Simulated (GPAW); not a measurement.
## LiF (Fm-3m): refractive index against wavelength

The refractive index of LiF (Fm-3m) below the direct gap (9.06 eV on the mesh) is read from one computed spectrum, n = √(Re ε).

Symmetry: Fm-3m, No. 225, cubic system. The conventional cell has a = 4.028 Å, b = 4.028 Å, c = 4.028 Å, α = 90.00°, β = 90.00°, γ = 90.00°. Around F on site b lie 6 Li at 2.01 Å. Li on site a has 6 F at 2.01 Å as nearest neighbours.

Method: GPAW 26.7.0, PBE, RPA, k-mesh 15×15×15, local fields up to 50 eV, Lorentzian half width 0.15 eV.

Launch of the response step: `OMP_NUM_THREADS=1 python df.py`. The run took 14 s, its band step included, on 1 thread of Intel(R) Xeon(R) Platinum 8488C (Sapphire Rapids) (shared host).

```tsv
wavelength (nm)	photon energy E (eV)	n
532	2.331	1.3969
450	2.755	1.4005
405	3.061	?
365	3.397	1.4072
308	4.025	1.4157
266	4.661	1.4264
248	4.999	1.4332
```

In the single-oscillator model n² − 1 = E₀E_d/(E₀² − E²), so 1/(n² − 1) = E₀/E_d − E²/(E₀E_d) is linear in E².

Working, on the rows shown:

| x = E² (eV²) | y = 1/(n² − 1) |
| --- | --- |
| 5.43137 | 1.05116 |
| 7.59115 | 1.04015 |
| 11.5384 | 1.02019 |
| 16.2043 | 0.995811 |
| 21.7255 | 0.966541 |
| 24.9936 | 0.948711 |

Means: x̄ = 14.581, ȳ = 1.0038. Σ(x − x̄)(y − ȳ) = -1.59, Σ(x − x̄)² = 303.9. Slope = -1.59 / 303.9 = -0.005232; intercept = ȳ − slope · x̄ = 1.08. Turned back into n, the line misses the rows shown by at most 0.00022.

Problem. Fill in the last column of the withheld row.

Solution. At x = 9.3718 the line gives y = 1.031, that is 1.4035. The run gave 1.4035, so the interpolation holds to the digits printed.

Refitted with all rows, the slope is -0.005233 and the intercept 1.0801. These give E₀ = √(intercept/−slope) = 14.37 eV and E_d = E₀/intercept = 13.3 eV; E₀ is 1.6 times the direct gap. The electronic limit at long wavelengths, without lattice vibrations, is n = √(1 + 1/intercept) = 1.388. Excitons are left out; PBE gaps are as a rule too small. The values come from a sum over the points of one k-mesh and carry its error, which grows as the direct gap shrinks. This version of GPAW has incomplete matrix elements in the optical limit, which can lower ε − 1 by up to a tenth where first-row anions or d states rule. The local-field cutoff holds few shells of reciprocal vectors for this small cell, so ε∞ can read a few per cent high.

[Logs are printed without paths, hosts, clocks, repeated set-up lines and the standing remarks that a program may print on its own settings, such as how far it seeks lower states.]
